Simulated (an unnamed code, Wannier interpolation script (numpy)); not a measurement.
## Strain and the Hall conductivities of TiRh

How sensitive is the Hall response of TiRh to the lattice?

Calculated with the unnamed code; PBE, plane waves, spinors with spin–orbit coupling; Wannier interpolation.

## (1) The starting structure

The structure is cubic, space group Pm-3m (No. 221). The conventional cell has a = 3.115 Å, b = 3.115 Å, c = 3.115 Å, α = 90.00°, β = 90.00°, γ = 90.00°. Nearest to Ti lie 8 Rh at 2.70 Å. Rh has 8 Ti at 2.70 Å nearest. Farther neighbours are not listed.

The cell is taken from the Materials Project. The cell comes from a database of computed structures and need not be a phase that has been made.

## (2) Self-consistent run, the unnamed code

Without spin–orbit coupling the spin Hall conductivity of a non-magnetic crystal vanishes, so the run uses two-component states. It also sets the energy scale for the windows of the Wannier step. A path through the zone is solved too, as a test for the model.

Contents of input.yaml:

```yaml
crystal:
  lattice:
    - [3.115202, 0.0, 0.0]
    - [0.0, 3.115202, 0.0]
    - [0.0, 0.0, 3.115202]
  atoms:
    - { symbol: Ti, position: [0.5, 0.5, 0.5] }
    - { symbol: Rh, position: [0.0, 0.0, 0.0] }
kpoints:
  mp_grid: { grid: [7, 7, 7] }
  band_path:
    path:
      - [0.0, 0.0, 0.0]
      - [0.0, 0.5, 0.0]
      - [0.5, 0.5, 0.0]
      - [0.0, 0.0, 0.0]
      - [0.5, 0.5, 0.5]
      - [0.0, 0.5, 0.0]
    npoints: 15
scf:
  occupations: { method: fermi_dirac, width: 0.05 }
  n_extra_bands: 25
  max_iter: 120
hamiltonian:
  xc: pbe
magnetization:
  noncollinear: true
  spin_orbit: true
output:
  write_bands: true
  eigenvalues: true
checkpoint:
  write: ck
```

Launch:

```sh
$ dft run input.yaml --threads 4 --pin off --max-ram 9216MiB --backend cpu --events-out ev --progress --plain --runs-dir out
```

Numbers of over 12 decimals in the logs are rounded to 6 here.

The program printed:

```text
scf.n_extra_bands = 25 over 29 filled bands (N_el = 29.0): the run solves 54 bands
Engine: dft, x86_64-unknown-linux-gnu
Pseudopotentials: kind: paw_fr
Pseudopotential: Ti, paw_fr, valence charge 12, recommended cutoff 420 eV (normal), Ti.paw#standard-fr
Pseudopotential: Rh, paw_fr, valence charge 17, recommended cutoff 420 eV (normal), Rh.paw#standard-fr
Functional definition: PBE
[...]
k-point 0: bands = [... 25 lower, 15.9307, 16.1432, 16.1432, 19.1388, 19.1388, 19.1388, 19.1388, 20.7655, ... 21 higher]
  k-point 1: bands = [... 25 lower, 15.9448, 16.1677, 16.1677, 18.8462, 18.8462, 19.2396, 19.2396, 20.2200, ... 21 higher]
  k-point 2: bands = [... 25 lower, 15.8624, 16.3781, 16.3781, 18.1179, 18.1179, 19.2831, 19.2831, 19.3641, ... 21 higher]
  k-point 19: bands = [... 25 lower, 16.3211, 16.4357, 16.4357, 17.8666, 17.8666, 17.9077, 17.9077, 20.6301, ... 21 higher]
[key lines of the parts left out:]
SCF converged after 10 iterations
Magnetization: |M| = 0.0000 μB,  M = (+0.0000, +0.0000, +0.0000) μB
Free energy (F): -8905.878244 eV
Fermi energy:    18.389400 eV
```

Elapsed: 3.6 s, on 4 threads of AMD EPYC 9R14 (Zen 4), shared host; peak memory 0.55 GiB; 13 s of CPU time.

This step gave:

```
Fermi energy : 18.39 eV
```

The run, held to time reversal, converged; its Fermi energy lies at 18.39 eV on this program's zero.

## (3) The Wannier set

Hall sums need up to millions of k-points, far too many to solve directly. Wannier functions carry the Hamiltonian from a coarse mesh to any point. States in the frozen window are kept exactly on the mesh, and the wide outer window gives the s and p orbitals states to project on.

Trial orbitals: Ti 4s, Ti 4p, Ti 3d, Rh 5s, Rh 5p and Rh 4d (36 spinor functions). The windows are counted from the Fermi energy of the run before: outer to 40.7 eV above it, frozen to 3.0 eV.

input.yaml, the sections that differ from step 2:

```yaml
kpoints:
  mp_grid: { grid: [7, 7, 7] }
checkpoint:
  read: ck
output:
  wannier:
    kmesh: [5, 5, 5]
    projections:
      - { species: Ti, l: s, shell: 4 }
      - { species: Ti, l: p, shell: 4 }
      - { species: Ti, l: d, shell: 3 }
      - { species: Rh, l: s, shell: 5 }
      - { species: Rh, l: p, shell: 5 }
      - { species: Rh, l: d, shell: 4 }
    seedname: w
    disentanglement: { window: [10.72, 59.08], frozen_window: [10.72, 21.39] }
# crystal, scf, hamiltonian, magnetization: as in step 2
```

The program printed:

```text
Ti: the file doesn't list 4p, so it is added from the neutral free atom; the dataset's partial waves leave at most 2.0e-3 of an orbital's norm unspanned inside its sphere
Rh: the file doesn't list 5p, so it is added from the neutral free atom; the dataset's partial waves leave at most 1.1e-4 of an orbital's norm unspanned inside its sphere
[...]
Crystal: 2 atoms, lattice volume = 30.231 Å³
[...]
k-point 0: bands = [... 25 lower, 15.9306, 16.1432, 16.1432, 19.1388, 19.1388, 19.1388, 19.1388, 20.7655, ... 21 higher]
  k-point 1: bands = [... 25 lower, 15.9448, 16.1676, 16.1676, 18.8462, 18.8462, 19.2397, 19.2397, 20.2200, ... 21 higher]
  k-point 2: bands = [... 25 lower, 15.8624, 16.3781, 16.3781, 18.1179, 18.1179, 19.2831, 19.2831, 19.3641, ... 21 higher]
  k-point 19: bands = [... 25 lower, 16.3211, 16.4357, 16.4357, 17.8666, 17.8666, 17.9076, 17.9076, 20.6301, ... 21 higher]
[key lines of the parts left out:]
SCF converged after 3 iterations
Magnetization: |M| = 0.0000 μB,  M = (+0.0000, +0.0000, +0.0000) μB
Free energy (F): -8905.878244 eV
Fermi energy:    18.389409 eV
```

Elapsed: 11 s, on 4 threads; peak memory 1 GiB.

The run warns that some states missed the solver's threshold; the test on the path below shows whether that reached the model.

The run wrote the overlaps, projections and energies for the next step.

## (4) Berry-phase sums

The spin Berry curvature peaks sharply where spin–orbit coupling splits states near the Fermi energy, so the sum is repeated on finer meshes, and a temperature smooths the occupation step.

A script picks the subspace from the projections, lowers the spread by a short descent, and takes spin and orbital operators from the orthonormalised projections. Pairs of states closer than 0.02 eV are damped in the spin and orbital sums (the key broadening serves the optics alone). Meshes are rounded to multiples of the Wannier mesh, and the results are averaged over the point group, which imposes its zeros and equalities. The tops of the windows are set anew from the energies on the Wannier mesh. 

Contents of berry.in:

```
seed = w
model = projections
fermi_energy = 18.38940
temperature = 300
threads = 4
electrons = 13
meshes = 25 25 25  55 55 55  80 80 80
reduce_mesh = true
outer_window = 10.72 58.28
frozen_window = 10.72 21.39
subspace_iterations = 15
spread_steps = 150
start = atomic
broadening = 0.1
bands_file = bands.tsv
path = 0 0 0  0 0.5 0  0.5 0.5 0  0 0 0  0.5 0.5 0.5  0 0.5 0
check_window = 1.5
```

Launch:

```sh
$ python berry.py berry.in
```

The program printed:

```text
Wannier interpolation of Berry-phase quantities

 bands 86, functions 36, k-points 125 (5 5 5), neighbours 6
 states in the outer window: 64 to 68; frozen: 20 to 22
 subspace: Omega_I = 28.4381 A^2 after 15 iterations; least singular value of the projections 4.56e-02; spread descent 49 steps; share on the trial orbitals 0.9885
 total spread 46.1491 A^2
   n      centre (A)                     spread (A^2)
   1    1.5576    1.5576    1.5576     1.5184
   2    1.5576    1.5576    1.5576     1.5184
   3    1.5576    1.5576    1.5576     2.0440
   4    1.5576    1.5576    1.5576     2.0440
   5    1.5576    1.5576    1.5576     2.0441
   6    1.5576    1.5576    1.5576     2.0441
[...]
sums are averaged over 96 operations of the point group (48 with time reversal)
 Fermi level of the model for 13 electrons at 300 K: 18.3824 eV (-7 meV from the typed one)

 bands on the path within 1.5 eV of the Fermi level: miss against the run's own, r.m.s. 20.9 meV, largest 100 meV (1024 levels)
 model ready after 12 s

 anomalous Hall conductivity at the Fermi level (S/cm)
   mesh            T = 0: yz          zx          xy    |  T: yz          zx          xy       seconds   points summed
   25   25   25          0.0         0.0         0.0  |         0.0         0.0         0.0       7.7     15625
   55   55   55          0.0         0.0         0.0  |         0.0         0.0         0.0       3.5      7000
   80   80   80          0.0         0.0         0.0  |         0.0         0.0         0.0      11.2     20625
 mesh 25 25 25: spin Hall z:xy x:yz y:zx     402.3     402.3     402.3; orbital    2211.9    2211.9    2211.9; Nernst   0.000   0.000   0.000
 mesh 55 55 55: spin Hall z:xy x:yz y:zx     394.6     394.6     394.6; orbital    2221.0    2221.0    2221.0; Nernst   0.000   0.000   0.000
 mesh 80 80 80: spin Hall z:xy x:yz y:zx     395.5     395.5     395.5; orbital    2229.2    2229.2    2229.2; Nernst   0.000   0.000   0.000
 largest part removed by the averaging on the shifted mesh 25 25 25 (noise of model and mesh): ahc 0, shc 10, ohc 128

 at the Fermi level, T = 300 K: states below 13.000, density of states 2.839 /eV a cell
[...]
plasma energies xx yy zz (eV):    5.819    5.819    5.819
[...]
spin Hall conductivity ((hbar/e) S/cm); rows current, columns field
   x         0.0        0.0        0.0
             0.0        0.0      395.5
             0.0     -395.5        0.0
   y         0.0        0.0     -395.5
             0.0        0.0        0.0
           395.5        0.0        0.0
   z         0.0      395.5        0.0
          -395.5        0.0        0.0
             0.0        0.0        0.0
 orbital (atom-centred) Hall conductivity ((hbar/e) S/cm); rows current, columns field
   x         0.0        0.0        0.0
             0.0        0.0     2229.2
             0.0    -2229.2        0.0
   y         0.0        0.0    -2229.2
             0.0        0.0        0.0
          2229.2        0.0        0.0
   z         0.0     2229.2        0.0
         -2229.2        0.0        0.0
             0.0        0.0        0.0
[...]
done after 34 s
```

Wall time 34 s (4 threads); peak memory 0.57 GiB; 1.8 min of CPU time.

The model follows the run's bands within 1.5 eV of the Fermi energy to 21 meV r.m.s. and 100 meV at worst, inside the 50 and 400 meV that were set as limits.

On the meshes from coarse to fine the spin Hall component z:xy at 300 K reads 402, 395 and 396 (hbar/e) S/cm. The last step changes it by under 1 %, so at the Fermi energy the sum has settled for this model.

T = 300 K, mesh [80, 80, 80]. Table of spin Hall conductivity, z:xy = x:yz = y:zx by shift of the Fermi energy, zero at the neutral filling:

```
shift of the Fermi energy (eV)  spin Hall conductivity, z:xy = x:yz = y:zx ((hbar/e) S/cm)
                         -1.50                                                        40.5
                         -1.35                                                          38
                         -1.20                                                        38.1
                         -1.05                                                        48.7
                         -0.95                                                        66.1
                         -0.80                                                        60.2
                         -0.65                                                        -0.9
                         -0.50                                                       -12.4
                         -0.35                                                        78.1
                         -0.20                                                         478
                         -0.05                                                         447
                          0.00                                                         396
                          0.05                                                         354
                          0.20                                                         319
                          0.35                                                         292
                          0.50                                                        74.2
                          0.65                                                         237
                          0.80                                                         320
                          0.95                                                         285
                          1.05                                                         122
                          1.20                                                       -67.8
                          1.35                                                       -57.5
                          1.50                                                       -61.8
```

## (5) The state with spin–orbit coupling, the unnamed code

The cell is changed (axial strain +0.080, counted from the unstrained cell), and the chain is run anew.

The cell differs from the one that the last finished run ended in (a 3.115 → 2.998 Å, b 3.115 → 2.998 Å, c 3.115 → 3.364 Å).

input.yaml, the sections that differ from step 3:

```yaml
crystal:
  lattice:
    - [2.99760452, 0.0, 0.0]
    - [0.0, 2.99760452, 0.0]
    - [0.0, 0.0, 3.36441816]
  atoms:
    - { symbol: Ti, position: [0.5, 0.5, 0.5] }
    - { symbol: Rh, position: [0.0, 0.0, 0.0] }
kpoints:
  mp_grid: { grid: [7, 7, 6] }
  band_path:
    path:
      - [0.0, 0.0, 0.0]
      - [0.0, 0.5, 0.0]
      - [0.5, 0.5, 0.0]
      - [0.0, 0.0, 0.0]
      - [0.0, 0.0, 0.5]
      - [0.0, 0.5, 0.5]
    npoints: 15
output:
  write_bands: true
  eigenvalues: true
checkpoint:
  write: ck
# scf, hamiltonian, magnetization: as in step 3
```

Launch:

```sh
$ dft run input.yaml --threads 4 --pin off --max-ram 9216MiB --backend cpu --events-out ev --progress --plain --runs-dir out
```

The program printed:

```text
[...]
Crystal: 2 atoms, lattice volume = 30.231 Å³
Basis set: ecut = 420 eV, 587 PW (Γ)
Bands: 54, of which v1, the nominal top of the filled ones, is band 29 counted from 1 (28 counted from 0)
Symmetry: 16 space group operations + 16 with time reversal
[...]
k-points: 40 of 294
Projection manifold: j_resolved (fully-relativistic pseudo-atomic orbitals)
[...]
k-point 0: bands = [... 25 lower, 15.8855, 16.5221, 16.5221, 18.5690, 18.5690, 19.4486, 19.4486, 20.7199, ... 21 higher]
  k-point 1: bands = [... 25 lower, 15.9183, 16.6097, 16.6097, 18.2291, 18.2291, 19.3570, 19.3570, 20.2580, ... 21 higher]
  k-point 2: bands = [... 25 lower, 16.0107, 16.8058, 16.8058, 17.4795, 17.4795, 18.7243, 18.7243, 19.3790, ... 21 higher]
  k-point 39: bands = [... 25 lower, 16.4239, 16.5330, 16.5330, 17.2267, 17.2267, 18.1317, 18.1317, 20.3894, ... 21 higher]
[key lines of the parts left out:]
SCF converged after 11 iterations
Magnetization: |M| = 0.0000 μB,  M = (+0.0000, +0.0000, +0.0000) μB
Free energy (F): -8905.924720 eV
Fermi energy:    18.271733 eV
```

The job ended after 5.7 s (4 threads; peak memory 0.6 GiB; 21 s of CPU time).

This step gave:

| Quantity | Value |
| --- | --- |
| Fermi energy | 18.27 eV |

The run, held to time reversal, converged; its Fermi energy lies at 18.27 eV on this program's zero.

## (6) Wannier functions

The Wannier step is made anew for this run.

Trial orbitals: Ti 4s, Ti 4p, Ti 3d, Rh 5s, Rh 5p and Rh 4d (36 spinor functions). The windows are counted from the Fermi energy of the run before: outer to 40.7 eV above it, frozen to 3.0 eV.

input.yaml, the sections that differ from step 5:

```yaml
kpoints:
  mp_grid: { grid: [7, 7, 6] }
checkpoint:
  read: ck
output:
  wannier:
    kmesh: [5, 5, 4]
    projections:
      - { species: Ti, l: s, shell: 4 }
      - { species: Ti, l: p, shell: 4 }
      - { species: Ti, l: d, shell: 3 }
      - { species: Rh, l: s, shell: 5 }
      - { species: Rh, l: p, shell: 5 }
      - { species: Rh, l: d, shell: 4 }
    seedname: w
    disentanglement: { window: [10.72, 58.97], frozen_window: [10.72, 21.27] }
# crystal, scf, hamiltonian, magnetization: as in step 5
```

The program printed:

```text
[...]
Crystal: 2 atoms, lattice volume = 30.231 Å³
Basis set: ecut = 420 eV, 587 PW (Γ)
Bands: 54, of which v1, the nominal top of the filled ones, is band 29 counted from 1 (28 counted from 0)
Symmetry: 16 space group operations + 16 with time reversal
[...]
k-points: 40 of 294
Projection manifold: j_resolved (fully-relativistic pseudo-atomic orbitals)
[...]
k-point 0: bands = [... 25 lower, 15.8854, 16.5221, 16.5221, 18.5690, 18.5690, 19.4486, 19.4486, 20.7199, ... 21 higher]
  k-point 1: bands = [... 25 lower, 15.9183, 16.6096, 16.6096, 18.2291, 18.2291, 19.3570, 19.3570, 20.2580, ... 21 higher]
  k-point 2: bands = [... 25 lower, 16.0106, 16.8057, 16.8057, 17.4795, 17.4795, 18.7243, 18.7243, 19.3790, ... 21 higher]
  k-point 39: bands = [... 25 lower, 16.4239, 16.5330, 16.5330, 17.2267, 17.2267, 18.1317, 18.1317, 20.3894, ... 21 higher]
[key lines of the parts left out:]
SCF converged after 3 iterations
Magnetization: |M| = 0.0000 μB,  M = (+0.0000, +0.0000, +0.0000) μB
Free energy (F): -8905.924720 eV
Fermi energy:    18.271722 eV
```

Run time: 18 s. Hardware: 4 threads; peak memory 0.93 GiB.

The run warns that some states missed the solver's threshold; the test on the path below shows whether that reached the model.

The run wrote the overlaps, projections and energies for the next step.

## (7) Interpolation on dense meshes

The script again builds its own model from the overlaps and sums it.

Contents of berry.in:

```
seed = w
model = projections
fermi_energy = 18.27173
temperature = 300
threads = 4
electrons = 13
meshes = 25 25 20  50 50 40  70 70 56
reduce_mesh = true
outer_window = 10.72 58.66
frozen_window = 10.72 21.27
subspace_iterations = 15
spread_steps = 150
start = atomic
broadening = 0.1
bands_file = bands.tsv
path = 0 0 0  0 0.5 0  0.5 0.5 0  0 0 0  0 0 0.5  0 0.5 0.5
check_window = 1.5
```

Launch:

```sh
$ python berry.py berry.in
```

The program printed:

```text
Wannier interpolation of Berry-phase quantities

 bands 88, functions 36, k-points 100 (5 5 4), neighbours 6
 states in the outer window: 64 to 70; frozen: 20 to 24
 subspace: Omega_I = 28.1528 A^2 after 15 iterations; least singular value of the projections 4.65e-02; spread descent 48 steps; share on the trial orbitals 0.9874
 total spread 45.6419 A^2
   n      centre (A)                     spread (A^2)
   1    1.4988    1.4988    1.6822     1.4250
   2    1.4988    1.4988    1.6822     1.4250
   3    1.4988    1.4988    1.6822     2.0199
   4    1.4988    1.4988    1.6822     2.0199
   5    1.4988    1.4988    1.6822     2.0163
   6    1.4988    1.4988    1.6822     2.0163
[...]
sums are averaged over 32 operations of the point group (16 with time reversal)
 Fermi level of the model for 13 electrons at 300 K: 18.2671 eV (-5 meV from the typed one)

 bands on the path within 1.5 eV of the Fermi level: miss against the run's own, r.m.s. 22.3 meV, largest 181 meV (1058 levels)
 model ready after 14 s

 anomalous Hall conductivity at the Fermi level (S/cm)
   mesh            T = 0: yz          zx          xy    |  T: yz          zx          xy       seconds   points summed
   25   25   20          0.0         0.0         0.0  |         0.0         0.0         0.0       8.5     12500
   50   50   40          0.0         0.0         0.0  |         0.0         0.0         0.0       8.6     12600
   70   70   56          0.0         0.0         0.0  |         0.0         0.0         0.0      18.4     28800
 mesh 25 25 20: spin Hall z:xy x:yz y:zx     140.5     172.9     226.7; orbital    3715.4    3727.3    3888.9; Nernst   0.000   0.000   0.000
 mesh 50 50 40: spin Hall z:xy x:yz y:zx     160.6     109.5     153.2; orbital    3734.6    3781.6    3801.6; Nernst   0.000   0.000   0.000
 mesh 70 70 56: spin Hall z:xy x:yz y:zx     148.2      90.9     133.2; orbital    3726.3    3801.2    3785.0; Nernst   0.000   0.000   0.000
 largest part removed by the averaging on the shifted mesh 25 25 20 (noise of model and mesh): ahc 0, shc 186, ohc 436

 at the Fermi level, T = 300 K: states below 12.999, density of states 2.859 /eV a cell
[...]
plasma energies xx yy zz (eV):    5.279    5.279    6.323
[...]
spin Hall conductivity ((hbar/e) S/cm); rows current, columns field
   x         0.0        0.0        0.0
             0.0        0.0       90.9
             0.0     -133.2        0.0
   y         0.0        0.0      -90.9
             0.0        0.0        0.0
           133.2        0.0        0.0
   z         0.0      148.2        0.0
          -148.2        0.0        0.0
             0.0        0.0        0.0
 orbital (atom-centred) Hall conductivity ((hbar/e) S/cm); rows current, columns field
   x         0.0        0.0        0.0
             0.0        0.0     3801.2
             0.0    -3785.0        0.0
   y         0.0        0.0    -3801.2
             0.0        0.0        0.0
          3785.0        0.0        0.0
   z         0.0     3726.3        0.0
         -3726.3        0.0        0.0
             0.0        0.0        0.0
[...]
done after 50 s
```

Wall time 50 s (4 threads); peak memory 0.43 GiB.

The model follows the run's bands within 1.5 eV of the Fermi energy to 22 meV r.m.s. and 181 meV at worst, inside the 50 and 400 meV that were set as limits.

On the meshes from coarse to fine the spin Hall component z:xy at 300 K reads 140, 161 and 148 (hbar/e) S/cm. The last step changes it by about 8 %.

(Continued in part 2 of 2.)

[Logs and program files are shortened in this print: banners, set-up blocks, solver, clock and traceback lines can be left out without a mark of their own.]

[Logs are printed without paths, hosts, clocks, repeated set-up lines and the standing remarks that a program may print on its own settings, such as how far it seeks lower states.]

[Hosts, paths, dates, database ids (printed as entryN), source tags and the programs' standing remarks are cut or masked in the printed files.]

[Where a cell is said to come from a database of computed structures, the database is the Materials Project.]

[Lattice constants of own cells that a recipe calls measured were typed without a cited source.]
